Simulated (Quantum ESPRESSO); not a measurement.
# N K-edge XANES of SrHfN2 (R-3m), part 2 of 4

What does one-electron theory with a core hole give for the N K edge of SrHfN2 (R-3m)?

Quantum ESPRESSO 7.5; X-ray absorption near-edge structure, plane-wave PAW LDA, one-electron final states by a Lanczos continued fraction.

So far. Step 2 (Ground state of the crystal): On this mesh the highest filled and lowest empty levels lie 0.35 eV apart, but the smearing tails reach them, so the set-up went on as for a metal, with the excited electron kept in a neutral cell. Step 3 (Spectrum without a core hole, N atom 3): Main maxima below 24 eV (height): 4.5 eV (1.41), 9.6 eV (2.23), 11.7 eV (1.87), 15.8 eV (0.86) and 22.8 eV (0.77).

## Step 5: Supercell without a hole, the energy reference

Level of this step: plane-wave PAW DFT, LDA, scalar-relativistic, self-consistent field (Quantum ESPRESSO).

The photon energy needs a difference of total energies, so the cell and mesh of the coming hole run are first run without a hole.

The input, scf.in:

```
&control
   calculation='scf', prefix='x', pseudo_dir='../pp', outdir='tmp', tprnfor=.true.
/
&system
   ibrav=0, nat=12, ntyp=3, nbnd=59
   ecutwfc=46, ecutrho=370
   occupations='smearing', smearing='mv', degauss=0.015
/
&electrons
   conv_thr=1.2e-07, electron_maxstep=120
   mixing_beta=0.5
/
ATOMIC_SPECIES
Hf 1.0 Hf.lda-spn-kjpaw.UPF
Sr 1.0 Sr.lda-spn-kjpaw.UPF
N 1.0 N.lda-n-kjpaw.UPF
CELL_PARAMETERS angstrom
  0.00000000 5.81402034 0.00000000
  5.03508932 2.90701017 0.00000000
  -1.67836311 -0.96900339 -5.92202800
ATOMIC_POSITIONS crystal
Hf   0.00000000 0.50000000 0.50000000
Hf   0.33333333 0.83333333 0.50000000
Hf   0.66666667 0.16666667 0.50000000
Sr   0.00000000 0.00000000 0.00000000
Sr   0.33333333 0.33333333 0.00000000
Sr   0.66666667 0.66666667 0.00000000
N    0.00000000 0.23263200 0.69789600
N    0.33333333 0.56596533 0.69789600
N    0.66666667 0.89929867 0.69789600
N    0.00000000 0.76736800 0.30210400
N    0.33333333 0.10070133 0.30210400
N    0.66666667 0.43403467 0.30210400
K_POINTS automatic
5 5 4 0 0 0
```

On the command line:

```bash
OMP_NUM_THREADS=1 mpirun --oversubscribe --bind-to none -np 4 pw.x -nk 4 -in scf.in > scf.out
```

Output:

```text
     [... banner and references ...]
[banner, memory and clock lines left out]
Found identity + (  0.3333  0.3333  0.0000) symmetry
     This is a supercell, fractional translations are disabled
     using ibrav=0 with symmetry is DISCOURAGED, use correct ibrav instead

     G-vector sticks info

     bravais-lattice index     =            0
     lattice parameter (alat)  =      10.9869  a.u.
     unit-cell volume          =    1169.9055 (a.u.)^3
[...]
atom    1 type  1   force =     0.00000000    0.00000000    0.00000000
     atom    2 type  1   force =    -0.00000014    0.00000025    0.00000000
     atom    3 type  1   force =     0.00000014   -0.00000025   -0.00000000
[...]
atom   11 type  3   force =     0.00000406    0.00000400   -0.01559082
     atom   12 type  3   force =     0.00000549    0.00000152   -0.01559082

     Total force =     0.038190     Total SCF correction =     0.000292

     XML data file, charge density, pseudopotentials, collected wavefunctions
[key lines of the parts left out:]
!    total energy              =   -2959.11306274 Ry
the Fermi energy is    12.1020 ev
convergence has been achieved in  11 iterations
```

Wall time 76 s (4 MPI ranks of Arm Neoverse V2, shared host); peak memory 0.31 GiB.

Reference energy: -1498345.998 eV with the cores included.

## Step 6: The atom with a core hole

The frozen core must hold the hole, so the absorber gets a data set of its own.

The input, N.lda-n-kjpaw-1sch.ld1.in:

```
&input
   title='N', zed=7., rel=1, iswitch=3, dft='PZ',
   config='1s1 2s2 2p4'
/
&inputp
   file_pseudopw='N.lda-n-kjpaw-1sch.UPF', author='',
   lpaw=.true.,
   pseudotype=3,
   lloc=-1,
   rcloc=1.2,
   which_augfun='PSQ',
   rmatch_augfun_nc=.true.,
   nlcc=.true.,
   new_core_ps=.true.,
   rcore=0.7,
   tm=.true.,
   zval=6,
   lgipaw_reconstruction=.true., use_paw_as_gipaw=.true.
/
4
2S  1  0  2.00  0.00  1.00  1.30  0.0
2S  1  0  0.00  2.00  1.00  1.30  0.0
2P  2  1  4.00  0.00  0.90  1.35  0.0
2P  2  1  0.00  0.05  0.90  1.35  0.0
```

On the command line:

```bash
ld1.x < N.lda-n-kjpaw-1sch.ld1.in > N.lda-n-kjpaw-1sch.ld1.out
```

Output:

```text
     [... banner and references ...]
PAW data will be used for GIPAW calculation
     --------------------------- All-electron run ----------------------------

     N
     scalar relativistic calculation

     atomic number is  7.00
     dft =PZ   lsd =0 sic =0 latt =0  beta=0.20 tr2=1.0E-14
     Exchange-correlation= PZ
                           (   1   1   0   0   0   0   0)
     mesh =1085 r(mesh) =  99.89202 a.u. xmin = -7.00 dx = 0.01250
     1 Ry =  13.60569312 eV, c = 137.03599908

     n l     nl                  e(Ry)          e(Ha)          e(eV)
     1 0     1S 1( 1.00)       -31.8956       -15.9478      -433.9621
     2 0     2S 1( 2.00)        -1.5336        -0.7668       -20.8657
     2 1     2P 1( 4.00)        -0.7138        -0.3569        -9.7113

     final scf error:  8.4E-15 reached in  29 iterations

     Etot =     -78.736597 Ry,     -39.368299 Ha,   -1071.265979 eV

     Ekin =      78.255213 Ry,      39.127607 Ha,    1064.716416 eV
     Encl =    -191.187980 Ry,     -95.593990 Ha,   -2601.244983 eV
     Eh   =      44.001144 Ry,      22.000572 Ha,     598.666061 eV
     Exc  =      -9.804974 Ry,      -4.902487 Ha,    -133.403472 eV

     normalization and overlap integrals

     s(1S/1S) =  1.000000  <r> =   0.2216  <r2> =    0.0661  r(max) =   0.1447
     s(1S/2S) = -0.000183
     s(2S/2S) =  1.000000  <r> =   1.2273  <r2> =    1.8348  r(max) =   0.9315
     s(2P/2P) =  1.000000  <r> =   1.2535  <r2> =    2.0803  r(max) =   0.8119

     ------------------------ End of All-electron run ------------------------

     --------------------- Generating PAW atomic setup --------------------

      Generating local potential from pseudized AE potential:
      Matching radius rcloc =   1.2000

[...]
(   1   1   0   0   0   0   0)
     mesh =1085 r(mesh) =  99.89202 a.u. xmin = -7.00 dx = 0.01250
     1 Ry =  13.60569312 eV, c = 137.03599908

     n l     nl                  e(Ry)          e(Ha)          e(eV)
[...]
final scf error:  8.4E-15 reached in  29 iterations

     Etot =     -78.736597 Ry,     -39.368299 Ha,   -1071.265979 eV

     Ekin =      78.255213 Ry,      39.127607 Ha,    1064.716416 eV
     Encl =    -191.187980 Ry,     -95.593990 Ha,   -2601.244983 eV
     Eh   =      44.001144 Ry,      22.000572 Ha,     598.666061 eV
     Exc  =      -9.804974 Ry,      -4.902487 Ha,    -133.403472 eV

     normalization and overlap integrals

     s(1S/1S) =  1.000000  <r> =   0.2216  <r2> =    0.0661  r(max) =   0.1447
     s(1S/2S) = -0.000183
     s(2S/2S) =  1.000000  <r> =   1.2273  <r2> =    1.8348  r(max) =   0.9315
     s(2P/2P) =  1.000000  <r> =   1.2535  <r2> =    2.0803  r(max) =   0.8119

     ------------------------ End of All-electron run ------------------------

     ---------------------- Testing the pseudopotential ----------------------

     N
     scalar relativistic calculation

     atomic number is  7.00   valence charge is  6.00
     dft = SLA  PZ   NOGX NOGC   lsd =0 sic =0 latt =0  beta=0.20 tr2=1.0E-14
     mesh =1085 r(mesh) =  99.89202 xmin = -7.00 dx = 0.01250

     n l     nl             e AE (Ry)        e PS (Ry)    De AE-PS (Ry)
     1 0     2S   1( 2.00)       -1.53360       -1.53361        0.00001
     2 1     2P   1( 4.00)       -0.71377       -0.71377        0.00001

     eps = 2.1E-17  iter =  4

     Etot =     -78.736597 Ry,     -39.368299 Ha,   -1071.265979 eV
     Etotps =   -33.992339 Ry,     -16.996170 Ha,    -462.489336 eV

     Ekin =      31.584090 Ry,      15.792045 Ha,     429.723436 eV
     Encl =     -82.557208 Ry,     -41.278604 Ha,   -1123.248041 eV
     Ehrt =      26.785749 Ry,      13.392875 Ha,     364.438688 eV
     Ecxc =      -9.804970 Ry,      -4.902485 Ha,    -133.403420 eV
     (Ecc =      -0.141364 Ry,      -0.070682 Ha,      -1.923351 eV)

     ---------------------- End of pseudopotential test ----------------------
```

Wall time 0.62 s (1 MPI rank); peak memory 0.12 GiB.

Removing the core electron and adding it to the valence shell costs the free atom 399.6 eV.

## Step 7: Supercell with XCH, N atom 3

The holes are 5.8 Å apart. The excited electron is kept in the cell, where it fills the lowest empty states and screens the hole.

scf.in: that of step 5 with these lines changed.

```diff
@@ -4,3 +4,3 @@
 &system
-   ibrav=0, nat=12, ntyp=3, nbnd=59
+   ibrav=0, nat=12, ntyp=4, nbnd=60
    ecutwfc=46, ecutrho=370
@@ -15,2 +15,3 @@
 Sr 1.0 Sr.lda-spn-kjpaw.UPF
+N0 1.0 N.lda-n-kjpaw-1sch.UPF
 N 1.0 N.lda-n-kjpaw.UPF
@@ -27,3 +28,3 @@
 Sr   0.66666667 0.66666667 0.00000000
-N    0.00000000 0.23263200 0.69789600
+N0   0.00000000 0.23263200 0.69789600
 N    0.33333333 0.56596533 0.69789600
```

On the command line:

```bash
OMP_NUM_THREADS=1 mpirun --oversubscribe --bind-to none -np 4 pw.x -nk 4 -in scf.in > scf.out
```

Output:

```text
     [... banner and references ...]
[banner, memory and clock lines left out]
using ibrav=0 with symmetry is DISCOURAGED, use correct ibrav instead

     G-vector sticks info

     bravais-lattice index     =            0
     lattice parameter (alat)  =      10.9869  a.u.
     unit-cell volume          =    1169.9055 (a.u.)^3
     number of atoms/cell      =           12
     number of atomic types    =            4
     number of electrons       =        97.00
     number of Kohn-Sham states=           60
     kinetic-energy cutoff     =      46.0000  Ry
     charge density cutoff     =     370.0000  Ry
     scf convergence threshold =      1.2E-07
     mixing beta               =       0.5000
     number of iterations used =            8  plain     mixing
     Exchange-correlation= SLA  PZ   NOGX NOGC
                           (   1   1   0   0   0   0   0)

     celldm(1)=  10.986906  celldm(2)=   0.000000  celldm(3)=   0.000000
     celldm(4)=   0.000000  celldm(5)=   0.000000  celldm(6)=   0.000000

     crystal axes: (cart. coord. in units of alat)
               a(1) = (   0.000000   1.000000   0.000000 )
               a(2) = (   0.866025   0.500000   0.000000 )
               a(3) = (  -0.288675  -0.166667  -1.018577 )

     reciprocal axes: (cart. coord. in units 2 pi/alat)
               b(1) = ( -0.577350  1.000000  0.000000 )
               b(2) = (  1.154701  0.000000 -0.327254 )
               b(3) = (  0.000000  0.000000 -0.981762 )

     PseudoPot. #1 for Hf:     Pseudo is Projector augmented-wave + core cor, Zval = 12.0

     PseudoPot. #2 for Sr:     Pseudo is Projector augmented-wave + core cor, Zval = 10.0

[...]
End of self-consistent calculation

          k = 0.0000 0.0000 0.0000 (  6159 PWs)   bands (ev):

   -49.2440 -49.2211 -49.2208 -21.7036 -21.4699 -21.4663 -18.0829 -18.0175
   -18.0171 -17.9637 -17.9593 -17.8797 -17.8795 -17.6841 -17.6840  -4.7292
    -4.3621  -4.3611  -4.3297  -4.2733  -3.5824  -3.5808  -3.1904  -3.1900
    -3.0806  -1.0899   0.1047   0.1367   0.1388   0.9072   6.7430   6.9045
     6.9269   8.2986   8.6386   8.6850   8.8821   8.9586   9.2159   9.3203
     9.9410  10.0969  10.1211  10.4239  10.5070  11.5127  11.6201  11.6349
    14.2674  14.6955  14.7359  14.9005  14.9022  15.2473  16.0018  16.1526
    16.1931  16.4118  16.8738  17.2494

     [... bands of 32 further k-points ...]

     the Fermi energy is    13.2588 ev

!    total energy              =   -2966.34995083 Ry
     total all-electron energy =   -110097.041690 Ry
     estimated scf accuracy    <       0.00000002 Ry
     smearing contrib. (-TS)   =      -0.00148949 Ry
     internal energy E=F+TS    =   -2966.34846134 Ry

     The total energy is F=E-TS. E is the sum of the following terms:
     one-electron contribution =     -74.15389080 Ry
     hartree contribution      =      96.35781119 Ry
     xc contribution           =    -214.67003345 Ry
     ewald contribution        =    -512.11151749 Ry
     one-center paw contrib.   =   -2261.77083079 Ry

     convergence has been achieved in  13 iterations

     Forces acting on atoms (cartesian axes, Ry/au):

     atom    1 type  1   force =     0.04118132    0.02377605    0.02787719
     atom    2 type  1   force =    -0.04126719    0.02367119    0.02767571
     atom    3 type  1   force =    -0.00013375   -0.04757403    0.02767571
[...]
atom   11 type  4   force =    -0.00101749   -0.00019222   -0.02776986
     atom   12 type  4   force =    -0.00067521   -0.00078506   -0.02776986

     Total force =     0.110386     Total SCF correction =     0.000247

     XML data file, charge density, pseudopotentials, collected wavefunctions
```

Wall time 93 s (4 MPI ranks); peak memory 0.31 GiB; 6.2 min of CPU time.

Energy with the hole: -1497946.563 eV, cores included.

(Part 2 of 4 ends here.)

[Banner, clock and machine lines of the logs are left out without a mark of their own.]

[Logs are printed without paths, hosts, clocks, repeated set-up lines and the standing remarks that a program may print on its own settings, such as how far it seeks lower states.]

[Hosts, paths, dates, database ids (printed as entryN), source tags and the programs' standing remarks are cut or masked in the printed files.]

[Lists of maxima count a maximum above −3 eV only where it reaches 4 % of the highest in the window and stands out from its surroundings by 2 % of it (1.5 % where it reaches 55 %); shoulders and weaker maxima are passed over, and of the rest the first, up to two pre-edge ones and the few strongest are named.]
